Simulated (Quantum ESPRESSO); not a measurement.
# Bands by layer and vacuum level of the (100) face of wurtzite AlN (12-atom slab)

Wanted: the bands by layer, the work function or ionisation potential, and valence spectra of the (100) face of wurtzite AlN (12-atom slab).

Program: Quantum ESPRESSO 7.5. Level of theory: DFT, PBEsol, plane waves, ultrasoft GBRV pseudopotentials, scalar-relativistic. Results are calculated unless marked as measured.

Report form: the programs' logs are mostly left out.

### 1. The starting structure

The cell holds 12 atoms: 6 N and 6 Al. Its edges and angles: a = 3.113 Å, b = 4.981 Å, c = 19.291 Å, α = 90.0°, β = 90.0°, γ = 90.0°. It derives from AlN. How the cell was made: stoichiometric; both faces alike; atoms in the cell: 12. Regions: L1, 2 atoms (1 Al and 1 N); L2, 2 atoms (1 N and 1 Al); L3, 2 atoms (1 Al and 1 N); mid, 2 atoms (1 Al and 1 N); rest, 4 atoms (2 Al and 2 N). Vacuum lies along c.

As a file:

```cif
data_structure
_symmetry_space_group_name_H-M 'P 1'
_symmetry_Int_Tables_number 1
_cell_length_a 3.1130
_cell_length_b 4.9810
_cell_length_c 19.2905
_cell_angle_alpha 90.000
_cell_angle_beta 90.000
_cell_angle_gamma 90.000
_cell_volume 299.12
loop_
_atom_site_label
_atom_site_type_symbol
_atom_site_fract_x
_atom_site_fract_y
_atom_site_fract_z
_atom_site_occupancy
N1 N 0.50000 0.12000 0.66305 1
Al2 Al 0.50000 0.50000 0.66305 1
Al3 Al 0.00000 0.00000 0.61646 1
N4 N 0.00000 0.62000 0.61646 1
Al5 Al 0.00000 0.50000 0.52329 1
N6 N 0.00000 0.12000 0.52329 1
Al7 Al 0.50000 0.00000 0.47671 1
N8 N 0.50000 0.62000 0.47671 1
Al9 Al 0.50000 0.50000 0.38354 1
N10 N 0.50000 0.12000 0.38354 1
N11 N 0.00000 0.62000 0.33695 1
Al12 Al 0.00000 0.00000 0.33695 1
```

### 2. Relaxing the atoms

The cut or typed positions aren't at rest, and spectra shift with geometry, so the relaxation comes first. 4 atoms are held to stand for the bulk.

Input file relax.in:

```
&control
  calculation = 'relax'
  prefix = 'pes'
  outdir = './tmp'
  pseudo_dir = './pp'
  tprnfor = .true.
  nstep = 45
  forc_conv_thr = 0.00117
/
&system
  ibrav = 0
  nat = 12
  ntyp = 2
  ecutwfc = 40.0
  ecutrho = 200.0
  occupations = 'smearing'
  nbnd = 35
  smearing = 'fd'
  degauss = 0.00147
/
&electrons
  conv_thr = 7.2e-08
  mixing_beta = 0.3
  electron_maxstep = 120
  mixing_mode = 'local-TF'
/
&ions
/
ATOMIC_SPECIES
N 14.0070 n_pbesol_v1.2.uspp.F.UPF
Al 26.9815 al_pbesol_v1.uspp.F.UPF
CELL_PARAMETERS angstrom
 3.113000000 0.000000000 0.000000000
 0.000000000 4.981000000 0.000000000
 0.000000000 0.000000000 19.290519858
ATOMIC_POSITIONS crystal
N 0.500000000 0.120000000 0.663046924
Al 0.500000000 0.500000000 0.663046924
Al 1.000000000 0.000000000 0.616462089
N 1.000000000 0.620000000 0.616462089
Al 1.000000000 0.500000000 0.523292418 0 0 0
N 1.000000000 0.120000000 0.523292418 0 0 0
Al 0.500000000 0.000000000 0.476707582 0 0 0
N 0.500000000 0.620000000 0.476707582 0 0 0
Al 0.500000000 0.500000000 0.383537911
N 0.500000000 0.120000000 0.383537911
N 1.000000000 0.620000000 0.336953076
Al 1.000000000 0.000000000 0.336953076
K_POINTS automatic
8 4 1 0 0 0
```

The run is started by

```bash
> OMP_NUM_THREADS=1 mpirun -n 4 pw.x -nk 4 -in relax.in > relax.out
```

It took 11 min on 4 MPI ranks of Intel Xeon at 2.70GHz, shared host.

Step by step:

| step | energy less that of the first step (eV) | largest force (eV/Å) |
| --- | --- | --- |
| 1 | 0.0000 | 2.6030 |
| 2 | -0.4587 | 1.9782 |
| 3 | -0.7525 | 1.2095 |
| 4 | -0.8912 | 0.6451 |
| 5 | -0.9123 | 0.4669 |
| 6 | -0.9256 | 0.5570 |
| 7 | -0.9326 | 0.6436 |
| 8 | -0.9380 | 0.7516 |
| 9 | -0.9397 | 0.7884 |
| 10 | -0.9404 | 0.7900 |
| 11 | -0.9409 | 0.7816 |
| 12 | -0.9414 | 0.7713 |
| 13 | -0.9416 | 0.7666 |
| 14 | -0.9417 | 0.7679 |

The atoms that moved most (Å):

| atom | dx | dy | dz | length |
| --- | --- | --- | --- | --- |
| Al2 | 0.000 | -0.112 | -0.228 | 0.254 |
| Al12 | 0.000 | -0.112 | 0.228 | 0.254 |
| Al3 | 0.000 | 0.044 | 0.084 | 0.095 |
| Al9 | 0.000 | 0.044 | -0.084 | 0.095 |
| N10 | 0.000 | 0.036 | -0.039 | 0.053 |
| N4 | 0.000 | 0.036 | 0.039 | 0.053 |
| N1 | 0.000 | 0.023 | -0.035 | 0.042 |
| N11 | 0.000 | 0.023 | 0.035 | 0.042 |

A gap read on the k-mesh alone can miss the band edges.

This step gave:

- free energy: -2197.2954 eV
- Fermi energy: 1.381 eV
- gap on the k-mesh: 2.498 eV

The relaxation ends 78 meV an atom lower, with a reported largest force of 0.77 eV/Å.

### 3. Self-consistent run

The self-consistent run comes first.

Input file scf.in:

```
&control
  calculation = 'scf'
  prefix = 'pes'
  outdir = './tmp'
  pseudo_dir = './pp'
  tprnfor = .true.
/
&system
  ibrav = 0
  nat = 12
  ntyp = 2
  ecutwfc = 40.0
  ecutrho = 200.0
  occupations = 'smearing'
  nbnd = 35
  smearing = 'fd'
  degauss = 0.00147
/
&electrons
  conv_thr = 7.2e-08
  mixing_beta = 0.3
  electron_maxstep = 120
  mixing_mode = 'local-TF'
/
ATOMIC_SPECIES
N 14.0070 n_pbesol_v1.2.uspp.F.UPF
Al 26.9815 al_pbesol_v1.uspp.F.UPF
CELL_PARAMETERS angstrom
 3.112999760 0.000000000 0.000000000
 0.000000000 4.980998850 0.000000000
 0.000000000 0.000000000 19.290518620
ATOMIC_POSITIONS crystal
N 0.500000000 0.124698310 0.661211260
Al 0.500000000 0.477593850 0.651201750
Al 1.000000000 0.008914350 0.620792870
N 1.000000000 0.627288730 0.618478340
Al 1.000000000 0.500000000 0.523292420
N 1.000000000 0.120000000 0.523292420
Al 0.500000000 0.000000000 0.476707580
N 0.500000000 0.620000000 0.476707580
Al 0.500000000 0.508914350 0.379207130
N 0.500000000 0.127288730 0.381521660
N 1.000000000 0.624698310 0.338788740
Al 1.000000000 -0.022406150 0.348798250
K_POINTS automatic
8 6 1 0 0 0
```

The run is started by

```bash
> OMP_NUM_THREADS=1 mpirun -n 4 pw.x -nk 4 -in scf.in > scf.out
```

Wall time 86 s (4 MPI ranks).

This step gave:

```
free energy : -2197.2957 eV
```

### 4. Planar potential and vacuum level

pp.x writes the bare plus Hartree potential and average.x takes its planar mean, whose flat part in the vacuum is the vacuum level.

Input file pp.in:

```
&inputpp
  prefix = 'pes'
  outdir = './tmp'
  filplot = 'v.dat'
  plot_num = 11
/
```

Input file average.in:

```
1
v.dat
1.0
400
3
3.779
```

The run is started by

```bash
> OMP_NUM_THREADS=1 pp.x -in pp.in > pp.out
> OMP_NUM_THREADS=1 average.x < average.in > average.out
```

Elapsed: 3.8 s, on 1 MPI rank.

This step gave:

```
ionisation potential, upper face                                    : 5.608 eV
upper vacuum level less the lowest empty level (Kohn–Sham affinity) : 3.11 eV
ionisation potential, lower face                                    : 5.608 eV
```

The planar mean, electrostatic potential oscillates, so the rows of the table below give means over windows of 0.5 Å about each position, cut where the curve ends. Its maxima inside the range that stand out by 2 % of the span (Å: eV): 8.29: 0.962, 9.65: -8.72, 11.00: 0.962. Its minima: 7.23: -12.5, 9.26: -10.2, 10.03: -10.2, 12.06: -12.5.

From the valence-band maximum. Table of planar mean, electrostatic potential by z; means over each step:

z (Å), planar mean, electrostatic potential (eV) and a bar from the least value:
```
      0.0        5.6 ##############################
      0.5        5.6 ##############################
      1.0        5.6 ##############################
      1.5        5.6 ##############################
      2.0        5.6 ##############################
      2.5        5.6 ##############################
      3.0        5.6 ##############################
      3.5        5.6 ##############################
      4.0        5.6 ##############################
      4.5        5.5 ##############################
      5.0        5.3 #############################
      5.5        4.2 ############################
      6.0        0.0 ####################
      6.5       -9.0 #####
      7.0      -11.9 
      7.5       -9.3 ####
      8.0       -1.0 ###################
      8.5       -0.3 ####################
      9.0       -7.4 ########
      9.5       -9.4 ####
     10.0       -9.6 ####
     10.5       -4.1 #############
     11.0        0.6 #####################
     11.5       -4.0 #############
     12.0      -11.6 
     12.5      -11.3 #
     13.0       -5.4 ###########
     13.5        2.5 #########################
     14.0        4.9 #############################
     14.5        5.4 ##############################
     15.0        5.6 ##############################
     15.5        5.6 ##############################
     16.0        5.6 ##############################
     16.5        5.6 ##############################
     17.0        5.6 ##############################
     17.5        5.6 ##############################
     18.0        5.6 ##############################
     18.5        5.6 ##############################
     19.0        5.6 ##############################
```

### 5. Projected DOS and spectra

projwfc.x splits the states by atom and shell, which the spectra need, since each shell has its own cross section.

Input file projwfc.in:

```
&projwfc
  prefix = 'pes'
  outdir = './tmp'
  filpdos = 'pes'
  ngauss = 0
  degauss = 0.00882
  DeltaE = 0.05
  Emin = -28.62
  Emax = 13.38
/
```

The run is started by

```bash
> OMP_NUM_THREADS=1 mpirun -n 4 projwfc.x -in projwfc.in > projwfc.out
```

It took 2.8 s on 4 MPI ranks.

This step gave:

```yaml
zero_of_energy: valence-band maximum
gap_from_the_dos_mesh: 2.498 eV
share_of_occupied_states_in_no_projected_shell: 0.0084 of the occupied states in the window
```

The DOS has structure finer than the step of the table below, so its rows give means over 1 eV, whole bins alone (the curve runs from -15.7 to 7.13 eV). Peaks (eV: height): total -12.2: 9.18, -2.3: 9.86, -1.1: 11.3, -0.2: 12.4; N 2p -5.1: 4.92, -2.3: 7.76, -1.1: 9.87, -0.2: 10.6; Al 3p -12.2: 2.25, 3.8: 4.36, 5.5: 2.03, 6.1: 3.36; N 2s -13.8: 3.21, -12.2: 6.37, 6.1: 1.09; Al 3s -14.7: 0.612, -5.1: 1.20, -4.5: 0.749, 3.7: 0.866.

Table of DOS by E, zero at the valence-band maximum; means over each step; values in states/eV/cell:

| E (eV) | total | N 2p | Al 3p | N 2s | Al 3s |
| --- | --- | --- | --- | --- | --- |
| -15 | 1.65 | 0.0165 | 0.382 | 0.885 | 0.356 |
| -14 | 3.39 | 0.0304 | 0.918 | 2.09 | 0.333 |
| -13 | 3.81 | 0.0383 | 0.958 | 2.56 | 0.249 |
| -12 | 3.15 | 0.0485 | 0.757 | 2.18 | 0.158 |
| -11 | 0 | 0 | 0 | 0 | 0 |
| -10 | 0 | 0 | 0 | 0 | 0 |
| -9 | 0 | 0 | 0 | 0 | 0 |
| -8 | 0 | 0 | 0 | 0 | 0 |
| -7 | 0 | 0 | 0 | 0 | 1.6e-6 |
| -6 | 1.84 | 1.13 | 0.351 | 0.0557 | 0.295 |
| -5 | 6.08 | 3.90 | 0.997 | 0.243 | 0.899 |
| -4 | 3.91 | 2.65 | 0.598 | 0.208 | 0.417 |
| -3 | 5.51 | 4.05 | 0.923 | 0.138 | 0.342 |
| -2 | 6.81 | 5.46 | 0.953 | 0.0985 | 0.222 |
| -1 | 7.45 | 6.46 | 0.732 | 0.0467 | 0.120 |
| 0 | 4.38 | 3.77 | 0.403 | 0.0843 | 0.0319 |
| 1 | 0 | 0 | 0 | 0 | 0 |
| 2 | 0.0214 | 9.6e-4 | 0.00429 | 0.00516 | 0.00986 |
| 3 | 1.30 | 0.229 | 0.601 | 0.127 | 0.274 |
| 4 | 2.68 | 0.344 | 1.72 | 0.145 | 0.367 |
| 5 | 2.60 | 0.423 | 1.14 | 0.296 | 0.215 |
| 6 | 5.70 | 0.685 | 2.20 | 0.674 | 0.377 |

This run's widths, added to any smearing of the DOS itself: Gaussian 0.35 eV, Lorentzian 0.2 eV plus 0.08 an eV of depth. The intensity by binding energy, zero at the valence-band maximum; values in % of the maximum within 13 eV:

| binding energy (eV) | 21.2 eV | 60 eV | 100 eV | 1486.7 eV | 9251.7 eV |
| --- | --- | --- | --- | --- | --- |
| -1.0 | 3.62 | 3.59 | 3.81 | 1.20 | 1.11 |
| -0.5 | 9.72 | 10.1 | 10.4 | 2.26 | 1.82 |
| 0.0 | 73.0 | 80.1 | 80.2 | 12.6 | 8.22 |
| 0.5 | 64.6 | 65.0 | 65.9 | 10.3 | 6.78 |
| 1.0 | 92.4 | 81.7 | 85.4 | 15.1 | 10.6 |
| 1.5 | 86.8 | 74.0 | 78.9 | 17.4 | 14.2 |
| 2.0 | 68.3 | 56.5 | 61.8 | 18.0 | 16.5 |
| 2.5 | 59.6 | 48.1 | 54.0 | 19.6 | 19.5 |
| 3.0 | 52.2 | 41.8 | 48.1 | 21.7 | 23.4 |
| 3.5 | 42.9 | 35.8 | 41.3 | 22.4 | 25.8 |
| 4.0 | 36.5 | 30.8 | 36.3 | 24.2 | 29.2 |
| 4.5 | 39.6 | 33.3 | 39.7 | 29.8 | 37.7 |
| 5.0 | 42.6 | 35.1 | 42.3 | 33.6 | 43.8 |
| 5.5 | 33.9 | 27.3 | 33.3 | 27.7 | 36.7 |
| 6.0 | 16.5 | 13.6 | 16.7 | 14.2 | 18.6 |
| 6.5 | 6.53 | 5.69 | 7.12 | 6.53 | 8.15 |
| 7.0 | 3.29 | 3.14 | 4.11 | 4.31 | 5.05 |
| 7.5 | 2.08 | 2.25 | 3.11 | 3.78 | 4.22 |
| 8.0 | 1.47 | 1.87 | 2.76 | 3.84 | 4.14 |
| 8.5 | 1.11 | 1.74 | 2.74 | 4.27 | 4.49 |
| 9.0 | 0.874 | 1.79 | 2.99 | 5.08 | 5.25 |
| 9.5 | 0.710 | 2.02 | 3.55 | 6.42 | 6.54 |
| 10.0 | 0.590 | 2.51 | 4.60 | 8.63 | 8.72 |
| 10.5 | 0.500 | 3.49 | 6.60 | 12.6 | 12.6 |
| 11.0 | 0.429 | 5.60 | 10.8 | 20.4 | 20.3 |
| 11.5 | - | 10.7 | 20.8 | 38.6 | 37.9 |
| 12.0 | - | 20.8 | 40.6 | 75.0 | 73.5 |
| 12.5 | - | 24.8 | 49.2 | 99.3 | 98.7 |
| 13.0 | - | 19.2 | 39.6 | 95.3 | 97.0 |
| 13.5 | - | 15.6 | 33.0 | 86.4 | 89.3 |
| 14.0 | - | 13.8 | 29.2 | 75.9 | 79.0 |
| 14.5 | - | 11.2 | 23.8 | 60.9 | 64.3 |
| 15.0 | - | 7.89 | 16.6 | 42.8 | 45.9 |
| 15.5 | - | 4.53 | 9.46 | 24.5 | 26.4 |

Maxima picked by a test of local sharpness, so broad peaks and shoulders can be missing; peaks within 0.45 eV of a curve's cut are left out. Valence peaks, by row:

| photon energy (eV) | binding energy (eV) | height (% of the maximum within 13 eV) | main shell | its share (%) |
| --- | --- | --- | --- | --- |
| 21.2 | 4.997 | 42.69 | N 2p | 98.28 |
| 21.2 | 2.147 | 69.07 | N 2p | 99.51 |
| 21.2 | 1.197 | 100 | N 2p | 99.74 |
| 21.2 | 0.1968 | 91.48 | N 2p | 99.85 |
| 60 | 12.4 | 25.25 | N 2s | 91.01 |
| 60 | 4.947 | 35.21 | N 2p | 86.76 |
| 60 | 1.147 | 87.16 | N 2p | 97.33 |
| 60 | 0.1468 | 100 | N 2p | 97.06 |
| 100 | 12.4 | 49.77 | N 2s | 92.62 |
| 100 | 4.997 | 42.37 | N 2p | 77.74 |
| 100 | 2.147 | 62.37 | N 2p | 90.41 |
| 100 | 1.147 | 91.6 | N 2p | 94.91 |
| 100 | 0.1468 | 100 | N 2p | 94.25 |
| 1487 | 12.6 | 100 | N 2s | 92.93 |
| 1487 | 5.047 | 33.73 | Al 3s | 56.06 |
| 1487 | 3.297 | 22.7 | Al 3s | 44.54 |
| 1487 | 1.347 | 17.76 | N 2p | 40.42 |
| 1487 | 0.1468 | 15.44 | N 2s | 40.55 |
| 9252 | 12.65 | 100 | N 2s | 89.83 |
| 9252 | 5.097 | 44.25 | Al 3s | 76.94 |
| 9252 | 0.1468 | 10 | N 2s | 59.48 |

Shapes are the site's partial DOS without matrix elements, which overweights lines from ligand s bands. Table of intensity by emission energy less the core level's binding energy, zero at the valence-band maximum; read off at these points; 7 of 9 lines; values in % of the unpolarised maximum:

| emission energy less the core level's binding energy (eV) | N K | N K, E along x | N K, E along y | N K, E along z | Al K-beta | Al K-beta, E along x | Al K-beta, E along y |
| --- | --- | --- | --- | --- | --- | --- | --- |
| -15.0 | 0.367 | 0.342 | 0.415 | 0.345 | 40.5 | 45.7 | 42.4 |
| -14.0 | 0.556 | 0.502 | 0.614 | 0.553 | 70.1 | 81.6 | 74.0 |
| -13.0 | 0.742 | 0.549 | 0.767 | 0.910 | 81.6 | 94.2 | 95.3 |
| -12.0 | 0.753 | 0.562 | 0.730 | 0.966 | 59.7 | 75.6 | 68.9 |
| -11.0 | 0.523 | 0.506 | 0.532 | 0.530 | 22.1 | 28.0 | 24.8 |
| -10.0 | 0.597 | 0.637 | 0.622 | 0.531 | 10.4 | 12.5 | 11.6 |
| -9.0 | 0.851 | 0.940 | 0.896 | 0.718 | 7.33 | 8.32 | 8.03 |
| -8.0 | 1.45 | 1.64 | 1.54 | 1.17 | 7.50 | 7.96 | 8.09 |
| -7.0 | 3.61 | 4.32 | 3.90 | 2.61 | 13.0 | 13.0 | 14.2 |
| -6.0 | 20.0 | 24.9 | 21.1 | 14.1 | 45.5 | 44.0 | 48.7 |
| -5.0 | 46.9 | 48.8 | 54.0 | 37.9 | 83.2 | 77.2 | 89.0 |
| -4.0 | 42.4 | 45.8 | 42.8 | 38.6 | 75.6 | 69.7 | 77.7 |
| -3.0 | 59.2 | 66.6 | 46.7 | 64.2 | 94.8 | 98.6 | 76.4 |
| -2.0 | 79.4 | 86.8 | 85.1 | 66.2 | 99.2 | 108 | 88.6 |
| -1.3 | 99.6 | 97.6 | 133 | 68.0 | 91.6 | 87.1 | 91.1 |
| -1.0 | 93.9 | 93.7 | 121 | 67.0 | 80.8 | 73.9 | 78.0 |
| -0.2 | 69.7 | 43.8 | 39.6 | 126 | 53.7 | 36.4 | 37.3 |
| 0.0 | 58.0 | 30.0 | 28.7 | 116 | 45.2 | 28.6 | 30.1 |
| 1.0 | 3.39 | 2.49 | 2.64 | 5.04 | 8.09 | 6.36 | 6.41 |

Window up to 7.1 eV. Shell moments, by row:

| element | shell | occupied states an atom | centre of occupied part (eV) | rms width of occupied part (eV) | centre up to the window's top (eV) | rms width up to the window's top (eV) |
| --- | --- | --- | --- | --- | --- | --- |
| N | 2p | 4.594 | -2.515 | 1.861 | -1.979 | 2.689 |
| Al | 3p | 1.329 | -6.927 | 5.193 | -1.176 | 7.229 |
| N | 2s | 1.431 | -12.25 | 3.103 | -9.33 | 7.216 |
| Al | 3s | 0.5704 | -7.221 | 4.7 | -3.545 | 6.87 |

Recipe: projected DOS times atomic cross section and asymmetry factor (linear light, 10° from the polarisation), occupied states only, a Lorentzian width of 0.2 eV growing by 0.08 eV per eV of binding energy, and a resolution of 0.35 eV. Each atom is damped by exp[−depth/(λ cos θ)], θ = 75° from the normal, λ from the universal curve. Curves are cut 10 eV under the photon energy, above any shell that the free atom's threshold puts out of reach, or at the lower edge of the window: 11.2 eV at 21.2 eV, 15.7 eV at 60 eV, 15.7 eV at 100 eV, 15.7 eV at 1486.7 eV and 15.7 eV at 9251.7 eV. Matrix elements of the solid and inelastic losses aren't modelled, nor non-dipole terms, which matter above 3 keV.

How the area divides among the shells (%):

| shell | 21.2 eV | 60 eV | 100 eV | 1486.7 eV | 9251.7 eV |
| --- | --- | --- | --- | --- | --- |
| N 2p | 99.3 | 77.4 | 63.3 | 5.9 | 0.7 |
| Al 3p | 0.1 | 2.5 | 4.0 | 3.2 | 0.6 |
| N 2s | 0.0 | 18.4 | 30.1 | 72.8 | 67.8 |
| Al 3s | 0.6 | 1.8 | 2.7 | 18.1 | 30.8 |

Cross sections used, in Mb an electron:

| shell | 21.2 eV | 60 eV | 100 eV | 1486.7 eV | 9251.7 eV |
| --- | --- | --- | --- | --- | --- |
| N 2p | 3.1 | 0.61 | 0.17 | 2.8e-5 | 2.1e-8 |
| Al 3p | 0.070 | 0.084 | 0.040 | 4.0e-5 | 5.9e-8 |
| N 2s | - | 0.42 | 0.23 | 5.8e-4 | 2.6e-6 |
| Al 3s | 0.15 | 0.11 | 0.053 | 3.5e-4 | 2.9e-6 |

(Continued in part 2 of 2.)

[Logs are printed without paths, hosts, clocks, repeated set-up lines and the standing remarks that a program may print on its own settings, such as how far it seeks lower states.]

[Hosts, paths, dates, database ids (printed as entryN), source tags and the programs' standing remarks are cut or masked in the printed files.]

[Maps of the electrostatic potential energy from the unnamed code leave out the sawtooth potential of an applied field or a dipole correction, so their vacuum need not be flat; work functions include it.]
